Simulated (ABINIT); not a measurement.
# Beyond one shot: SnS2 (Berndtite-2T)

Wanted: G0W0 and self-consistent gaps of SnS2 (Berndtite-2T), with the cost of the cycles.

Program: ABINIT 10.8.3. Level of theory: PBE and many-body steps on it, plane waves. Results are calculated unless marked as measured.

The database entry behind the starting cell differs from later determinations by our own check (c about 0.5 % short), so it need not match the best structure at ambient conditions.

## Step 1: Set-up

The structure is trigonal, space group P-3m1 (No. 164). The conventional cell has a = 3.639 Å, b = 3.639 Å, c = 5.868 Å, α = 90.00°, β = 90.00°, γ = 120.00°. Sn has 6 S at 2.56 Å nearest. S has 3 Sn at 2.56 Å nearest. Farther neighbours and most contacts between anions are not listed.

The cell and positions come from the Crystallography Open Database and are kept as given unless a step says otherwise.

## Step 2: Empty states on the mesh, 3×3×2 mesh, 138 bands

This step: ABINIT 10.8.3; DFT, PBE, plane waves, norm-conserving pseudopotentials.

The sums over transitions need many empty states on a uniform mesh; this step solves for them.

Contents of run.abi:

```
acell 3*1.0 Angstrom
rprim 
  3.639000000016 -0.000000000004 0.000000000000
  -1.819500000005 3.151466444388 0.000000000000
  0.000000000000 0.000000000000 5.868000000000
ntypat 2
znucl 50 16
natom 3
typat 1 2 2
xred 
  0.000000000000 0.000000000000 0.000000000000
  0.333333333333 0.666666666667 0.250000000000
  0.666666666667 0.333333333333 0.750000000000
pp_dirpath "pseudos"
pseudos "Sn.upf, S.upf"
ecut 38
ngkpt 3 3 2
nshiftk 1
shiftk 0 0 0
kptopt 1
chksymbreak 0
iscf -2
irdden 1
istwfk *1
nband 138
nbdbuf 12
tolwfr 1e-09
nstep 60
prtvol 0
indata_prefix "in"
outdata_prefix "out"
tmpdata_prefix "tmp"
```

On the command line:

```bash
> OMP_NUM_THREADS=1 mpirun -n 4 abinit run.abi > log
```

Numbers of over 12 decimals in the logs are rounded to 6 here.

The log of the run:

```text
.Version 10.8.3 of ABINIT. v10.8.2 released Aug 2026.

 Symmetries : space group P-3 m 1 (#164); Bravais hP (primitive hexag.)
[... echo of the input left out ...]
== DATASET  1 ==================================================================
-   mpi_nproc: 4, omp_nthreads: 1 (-1 if OMP is not activated)

--- !DatasetInfo
iteration_state: {dtset: 1, }
dimensions: {natom: 3, nkpt: 6, mband: 138, nsppol: 1, nspinor: 1, nspden: 1, mpw: 5155, }
cutoff_energies: {ecut:  38.0, pawecutdg:  -1.0, }
[...]
2.66122    2.75553    2.76775    2.76775    2.77823    2.77823    2.78338    2.80956
   2.81784    2.81784    2.89613    2.89613    2.91326    2.91353    2.94759    2.96495
   2.97675    2.98492
 prteigrs : prtvol=0 or 1, do not print more k-points.

== END DATASET(S) ==============================================================
================================================================================

 -outvars: echo values of variables after computation  --------
            nband         138
             nkpt           6
          spgroup         164
 [... the other variables as echoed above ...]

 Calculation completed.
```

Wall time 41 s (4 MPI ranks of Arm Neoverse V1, shared host); peak memory 0.35 GiB.

This step gave:

```
gap                                                           : 1.903 eV
k of the valence top                                          : 0, 0, 0
k of the conduction bottom                                    : 0.3333, 0, 0.5
least direct gap                                              : 1.967 eV
k points computed                                             : 6
lowest point of the top converged band, above the valence top : 70.2979 eV
```

On this mesh the gap is 1.903 eV.

The density comes from a self-consistent run that is not shown.

## Step 3: Screening, 3×3×2 mesh, 126 bands, screening to 136.1 eV

The RPA dielectric matrix is built and inverted for each q.

This step: RPA screening on PBE, plane waves, norm-conserving pseudopotentials.

run.abi, as its differences from that of step 2:

```diff
@@ -21,10 +21,11 @@
 chksymbreak 0
-iscf -2
-irdden 1
 istwfk *1
-nband 138
-nbdbuf 12
-tolwfr 1e-09
-nstep 60
-prtvol 0
+occopt 1
+irdwfk 1
+optdriver 3
+nband 126
+ecuteps 5
+inclvkb 2
+awtr 1
+symchi 1
 indata_prefix "in"
```

The log of the run:

```text
.Version 10.8.3 of ABINIT. v10.8.2 released Aug 2026.

 Symmetries : space group P-3 m 1 (#164); Bravais hP (primitive hexag.)
[... echo of the input left out ...]
== DATASET  1 ==================================================================
-   mpi_nproc: 4, omp_nthreads: 1 (-1 if OMP is not activated)

--- !DatasetInfo
iteration_state: {dtset: 1, }
dimensions: {natom: 3, nkpt: 6, mband: 126, nsppol: 1, nspinor: 1, nspden: 1, mpw: 5155, }
cutoff_energies: {ecut:  38.0, pawecutdg:  -1.0, }
electrons: {nelect:   3.40000000E+01, charge:   0.00000000E+00, occopt:   1.00000000E+00, tsmear:   1.00000000E-02, }

 SCREENING: Calculation of the susceptibility and dielectric matrices

 Based on a program developped by R.W. Godby, V. Olevano, G. Onida, and L. Reining.
 Incorporated in ABINIT by V. Olevano, G.-M. Rignanese, and M. Torrent.
.Using double precision arithmetic ; gwpc =  8

[... cell and pseudopotentials left out ...]
--------------------------------------------------------------------------------

 ==== K-mesh for the wavefunctions ====
 Number of points in the irreducible wedge :     6
[... list of points left out ...]
 Together with 12 symmetry operations and time-reversal symmetry
 yields    18 points in the full Brillouin Zone.

 ==== Q-mesh for the screening function ====
 Number of points in the irreducible wedge :     6
[... list of points left out ...]
 Together with 12 symmetry operations and time-reversal symmetry
 yields    18 points in the full Brillouin Zone.

 setmesh: FFT mesh size selected  =    24x   24x   45
          total number of points  =        25920

 vcoul_init : cutoff-mode = AUXILIARY_FUNCTION
 q-points for optical limit:   1
     1)      0.000010    0.000020    0.000030

- screening: taking advantage of time-reversal symmetry
- Maximum band index for partially occupied states nbvw = 17
- Remaining bands to be divided among processors   nbcw = 109
- Number of bands treated by each node ~27

 Number of electrons calculated from density =   34.0000; Expected =   34.0000
 average of density, n =  0.074868
 r_s =    1.4719
 omega_plasma =   26.3939 [eV]

 calculating chi0 at frequencies [eV] :
  1    0.000000E+00    0.000000E+00
  2    0.000000E+00    2.639395E+01

--------------------------------------------------------------------------------
  q-point number  1        q = ( 0.000000, 0.000000, 0.000000) [r.l.u.]
--------------------------------------------------------------------------------
[... chi0 elements left out ...]
 For q-point:  0.000010 0.000020 0.000030
  dielectric constant =  11.0293
  dielectric constant without local fields =  12.8394

  Average fulfillment of the sum rule on Im[epsilon] for q-point    1 :     64.23  [%]
[... wings left out ...]
  q-point number  2        q = ( 0.333333, 0.000000, 0.000000) [r.l.u.]
--------------------------------------------------------------------------------
[... chi0 elements left out ...]
  Average fulfillment of the sum rule on Im[epsilon] for q-point    2 :     68.82  [%]

 [... 4 further q-points ...]
```

The job ended after 27 s (4 MPI ranks; peak memory 0.84 GiB; 1.8 min of CPU time).

Numbers from this step:

* ε∞ with local fields, on this mesh, along the program's q direction: 11.03
* the same without local fields: 12.84
* plasma frequency: 26.39 eV
* plane waves in the screening matrix: 245

Local fields lower ε∞ by 14 %. On a Γ-centred mesh this coarse the value itself is usually too large, while a short band sum pulls it down.

## Step 4: G0W0

The self-energy is evaluated for the states that the input lists, and the levels follow from it, in one-shot runs by the linearised quasiparticle equation.

This step: G0W0 on PBE, plane waves, norm-conserving pseudopotentials.

run.abi, as its differences from that of step 3:

```diff
@@ -24,8 +24,17 @@
 irdwfk 1
-optdriver 3
+optdriver 4
 nband 126
+gwcalctyp 0
+ecutsigx 38
+symsigma 1
+nkptgw 2
+kptgw 
+  0.0000000000 0.0000000000 0.0000000000
+  0.3333333333 0.0000000000 0.5000000000
+bdgw 
+  15 19
+  16 19
 ecuteps 5
-inclvkb 2
-awtr 1
-symchi 1
+irdscr 1
+ppmodel 1
 indata_prefix "in"
```

The log of the run:

```text
.Version 10.8.3 of ABINIT. v10.8.2 released Aug 2026.

 Symmetries : space group P-3 m 1 (#164); Bravais hP (primitive hexag.)
[... echo of the input left out ...]
== DATASET  1 ==================================================================
-   mpi_nproc: 4, omp_nthreads: 1 (-1 if OMP is not activated)

--- !DatasetInfo
iteration_state: {dtset: 1, }
dimensions: {natom: 3, nkpt: 6, mband: 126, nsppol: 1, nspinor: 1, nspden: 1, mpw: 5155, }
cutoff_energies: {ecut:  38.0, pawecutdg:  -1.0, }
electrons: {nelect:   3.40000000E+01, charge:   0.00000000E+00, occopt:   1.00000000E+00, tsmear:   1.00000000E-02, }

 SIGMA: Calculation of the GW corrections

 Based on a program developped by R.W. Godby, V. Olevano, G. Onida, and L. Reining.
 Incorporated in ABINIT by V. Olevano, G.-M. Rignanese, and M. Torrent.
.Using double precision arithmetic ; gwpc =  8

[... cell and pseudopotentials left out ...]
--------------------------------------------------------------------------------

 ==== K-mesh for the wavefunctions ====
 Number of points in the irreducible wedge :     6
[... list of points left out ...]
 Together with 12 symmetry operations and time-reversal symmetry
 yields    18 points in the full Brillouin Zone.

 ==== Q-mesh for screening function ====
 Number of points in the irreducible wedge :     6
[... list of points left out ...]
 Together with 12 symmetry operations and time-reversal symmetry
 yields    18 points in the full Brillouin Zone.

 vcoul_init : cutoff-mode = AUXILIARY_FUNCTION
 q-points for optical limit:   1
     1)      0.000010    0.000020    0.000030
 setmesh: FFT mesh size selected  =    36x   36x   64
          total number of points  =        82944

 Number of electrons calculated from density =   34.0000; Expected =   34.0000
 average of density, n =  0.074868
 r_s =    1.4719
 omega_plasma =   26.3939 [eV]

 === KS Band Gaps ===
  >>>> For spin  1
   Minimum direct gap =   1.9668 [eV], located at k-point      :   0.0000  0.0000  0.0000
   Fundamental gap    =   1.9035 [eV], Top of valence bands at :   0.0000  0.0000  0.0000
                                       Bottom of conduction at :   0.3333  0.0000  0.5000
 SIGMA fundamental parameters:
 PLASMON POLE MODEL  1
 number of plane-waves for SigmaX                 5155
 number of plane-waves for SigmaC and W            245
 number of plane-waves for wavefunctions          5155
 number of bands                                   126
 number of independent spin polarizations            1
 number of spinorial components                      1
 number of k-points in IBZ                           6
 number of q-points in IBZ                           6
 number of symmetry operations                      12
 number of k-points in BZ                           18
 number of q-points in BZ                           18
 number of frequencies for dSigma/dE                 9
 frequency step for dSigma/dE [eV]                0.25
 number of omega for Sigma on real axis              0
 max omega for Sigma on real axis  [eV]           0.00
 zcut for avoiding poles [eV]                     0.10

 EPSILON^-1 parameters (SCR file):
 dimension of the eps^-1 matrix on file            245
 dimension of the eps^-1 matrix used               245
 number of plane-waves for wavefunctions          5155
 number of bands                                   126
 number of q-points in IBZ                           6
 number of frequencies                               2
 number of real frequencies                          1
 number of imag frequencies                          1

 matrix elements of self-energy operator (all in [eV])

 Perturbative Calculation

--- !SelfEnergy_ee
iteration_state: {dtset: 1, }
kpoint     : [   0.000,    0.000,    0.000, ]
spin       : 1
KS_gap     :    1.967
QP_gap     :    2.882
Delta_QP_KS:    0.915
data: !SigmaeeData |
     Band     E0 <VxcDFT>   SigX SigC(E0)      Z dSigC/dE  Sig(E)    E-E0       E
       15   4.476 -13.684 -16.341   2.157   0.771  -0.297 -14.070  -0.385   4.090
       16   4.476 -13.684 -16.341   2.157   0.771  -0.297 -14.070  -0.385   4.090
       17   4.862 -13.523 -16.120   2.074   0.772  -0.295 -13.927  -0.404   4.458
       18   6.828 -13.103  -8.858  -3.605   0.798  -0.253 -12.592   0.512   7.340
       19   8.516 -10.943  -6.247  -4.182   0.809  -0.236 -10.527   0.417   8.932

--- !SelfEnergy_ee
iteration_state: {dtset: 1, }
kpoint     : [   0.333,    0.000,    0.500, ]
spin       : 1
KS_gap     :    2.444
QP_gap     :    3.349
Delta_QP_KS:    0.905
data: !SigmaeeData |
     Band     E0 <VxcDFT>   SigX SigC(E0)      Z dSigC/dE  Sig(E)    E-E0       E
       16   3.792 -12.736 -15.637   2.277   0.773  -0.293 -13.218  -0.482   3.310
       17   4.321 -13.384 -16.086   2.162   0.771  -0.297 -13.800  -0.416   3.905
       18   6.765 -12.867  -8.929  -3.323   0.796  -0.256 -12.378   0.489   7.254
       19   9.841 -11.001  -6.263  -4.249   0.802  -0.246 -10.608   0.393  10.234

== END DATASET(S) ==============================================================
================================================================================

 -outvars: echo values of variables after computation  --------
           etotal      0.0000000000E+00
            nband         126
             nkpt           6
          spgroup         164
 [... the other variables as echoed above ...]

 Calculation completed.
```

Wall time 11 s (4 MPI ranks); peak memory 0.75 GiB.

This step gave:

```
G0W0 gap on the points computed              : 2.796 eV
starting gap on the mesh                     : 1.903 eV
k of the valence top                         : 0, 0, 0
k of the conduction bottom                   : 0.3333, 0, 0.5
Z at the valence top                         : 0.772
Z at the conduction bottom                   : 0.796
least direct G0W0 gap on the computed points : 2.882 eV
```

The gap on the mesh goes from 1.90 eV to 2.80 eV, a correction of +0.89 eV.

## Step 5: QSGW, cycle 1

This step: QSGW on PBE, plane waves, norm-conserving pseudopotentials.

run.abi, as its differences from that of step 4:

```diff
@@ -26,12 +26,20 @@
 nband 126
-gwcalctyp 0
+gwcalctyp 28
 ecutsigx 38
-symsigma 1
-nkptgw 2
+symsigma 0
+nkptgw 6
 kptgw 
   0.0000000000 0.0000000000 0.0000000000
+  0.3333333333 0.0000000000 0.0000000000
+  0.3333333333 0.3333333333 0.0000000000
+  0.0000000000 0.0000000000 0.5000000000
   0.3333333333 0.0000000000 0.5000000000
+  0.3333333333 0.3333333333 0.5000000000
 bdgw 
-  15 19
-  16 19
+  12 31
+  12 31
+  12 31
+  12 31
+  12 31
+  12 31
 ecuteps 5
@@ -39,2 +47,3 @@
 ppmodel 1
+rhoqpmix 0.3
 indata_prefix "in"
```

The log of the run:

```text
.Version 10.8.3 of ABINIT. v10.8.2 released Aug 2026.

 Symmetries : space group P-3 m 1 (#164); Bravais hP (primitive hexag.)
[... echo of the input left out ...]
== DATASET  1 ==================================================================
-   mpi_nproc: 4, omp_nthreads: 1 (-1 if OMP is not activated)

--- !DatasetInfo
iteration_state: {dtset: 1, }
dimensions: {natom: 3, nkpt: 6, mband: 126, nsppol: 1, nspinor: 1, nspden: 1, mpw: 5155, }
cutoff_energies: {ecut:  38.0, pawecutdg:  -1.0, }
electrons: {nelect:   3.40000000E+01, charge:   0.00000000E+00, occopt:   1.00000000E+00, tsmear:   1.00000000E-02, }

 SIGMA: Calculation of the GW corrections

 Based on a program developped by R.W. Godby, V. Olevano, G. Onida, and L. Reining.
 Incorporated in ABINIT by V. Olevano, G.-M. Rignanese, and M. Torrent.
.Using double precision arithmetic ; gwpc =  8

[... cell and pseudopotentials left out ...]
--------------------------------------------------------------------------------

 ==== K-mesh for the wavefunctions ====
 Number of points in the irreducible wedge :     6
[... list of points left out ...]
 Together with 12 symmetry operations and time-reversal symmetry
 yields    18 points in the full Brillouin Zone.

 ==== Q-mesh for screening function ====
 Number of points in the irreducible wedge :     6
[... list of points left out ...]
 Together with 12 symmetry operations and time-reversal symmetry
 yields    18 points in the full Brillouin Zone.

 vcoul_init : cutoff-mode = AUXILIARY_FUNCTION
 q-points for optical limit:   1
     1)      0.000010    0.000020    0.000030
 setmesh: FFT mesh size selected  =    36x   36x   64
          total number of points  =        82944

 Number of electrons calculated from density =   34.0000; Expected =   34.0000
[...]
KS_gap     :    2.444
QP_gap     :    3.597
Delta_QP_KS:    1.153
data: !SigmaeeData |
     Band     E_DFT   <VxcDFT>   E(N-1)  <Hhartree>   SigX  SigC[E(N-1)]    Z     dSigC/dE  Sig[E(N)]  DeltaE  E(N)_pert E(N)_diago
[...]
--- !SelfEnergy_ee
iteration_state: {dtset: 1, }
kpoint     : [   0.333,    0.333,    0.500, ]
spin       : 1
KS_gap     :    3.437
QP_gap     :    4.766
Delta_QP_KS:    1.329
data: !SigmaeeData |
     Band     E_DFT   <VxcDFT>   E(N-1)  <Hhartree>   SigX  SigC[E(N-1)]    Z     dSigC/dE  Sig[E(N)]  DeltaE  E(N)_pert E(N)_diago
[...]
30    22.748   -11.812    22.748    34.559    -4.690    -6.737     1.000     0.000   -11.427     0.384    23.132    23.196
       31    22.748   -11.812    22.748    34.559    -4.690    -6.740     1.000     0.000   -11.429     0.382    23.130    23.201

 New Fermi energy :        2.152846E-01 Ha ,    5.858193E+00 eV

 === QP Band Gaps ===
  >>>> For spin  1
   Minimum direct gap =   3.1101 [eV], located at k-point      :   0.0000  0.0000  0.0000
   Fundamental gap    =   3.0393 [eV], Top of valence bands at :   0.0000  0.0000  0.0000
                                       Bottom of conduction at :   0.3333  0.0000  0.5000

 writing QP data on file : out_QPS

 Convergence of QP corrections
 >>>>> For spin  1 <<<<<
.  kptgw no:  1; Maximum DeltaE = (   0.000   0.000) for band index: 10
.  kptgw no:  2; Maximum DeltaE = (   0.630  -0.000) for band index: 18
.  kptgw no:  3; Maximum DeltaE = (   0.473  -0.025) for band index: 10
.  kptgw no:  4; Maximum DeltaE = (   0.534  -0.004) for band index: 19
.  kptgw no:  5; Maximum DeltaE = (   0.859  -0.023) for band index: 10
.  kptgw no:  6; Maximum DeltaE = (   0.428  -0.014) for band index:  7

== END DATASET(S) ==============================================================
================================================================================

 -outvars: echo values of variables after computation  --------
           etotal      0.0000000000E+00
            nband         126
             nkpt           6
          spgroup         164
 [... the other variables as echoed above ...]

 Calculation completed.
```

Wall time 89 s (4 MPI ranks); peak memory 1.3 GiB.

Numbers from this step:

```yaml
quasiparticle_gap_on_the_mesh: 3.039 eV
gap_of_the_density_functional_on_the_mesh: 1.903 eV
k_of_the_valence_top: 0, 0, 0
k_of_the_conduction_bottom: 0.3333, 0, 0.5
z_at_the_valence_top: 1
z_at_the_conduction_bottom: 1
least_direct_quasiparticle_gap_on_the_computed_points: 3.110 eV
```

Against G0W0 in ABINIT (3×3×2 mesh, 126 bands, screening to 136.1 eV, Godby-Needs plasmon pole), the gap moves by +0.243 eV.

[end of part 1 of 3]

[Paths, hosts, dates, memory and timing lines, banners, echoed tables and standing remarks are left out of the program output.]

[Logs are printed without paths, hosts, clocks, repeated set-up lines and the standing remarks that a program may print on its own settings, such as how far it seeks lower states.]

[Runs of the session that timed out or met a known fault of the program may be left out.]

[Hosts, paths, dates, database ids (printed as entryN), source tags and the programs' standing remarks are cut or masked in the printed files.]

[G0W0 gaps are taken among the corrected bands and points alone; a level outside them can change the order at an edge.]

[Where the unnamed code stands beside ABINIT at settings called matched, ABINIT's density can come from a denser mesh and the files from another edition; pairs whose starting gaps differed by over 0.03 eV were left out, so agreement reads better than it is.]
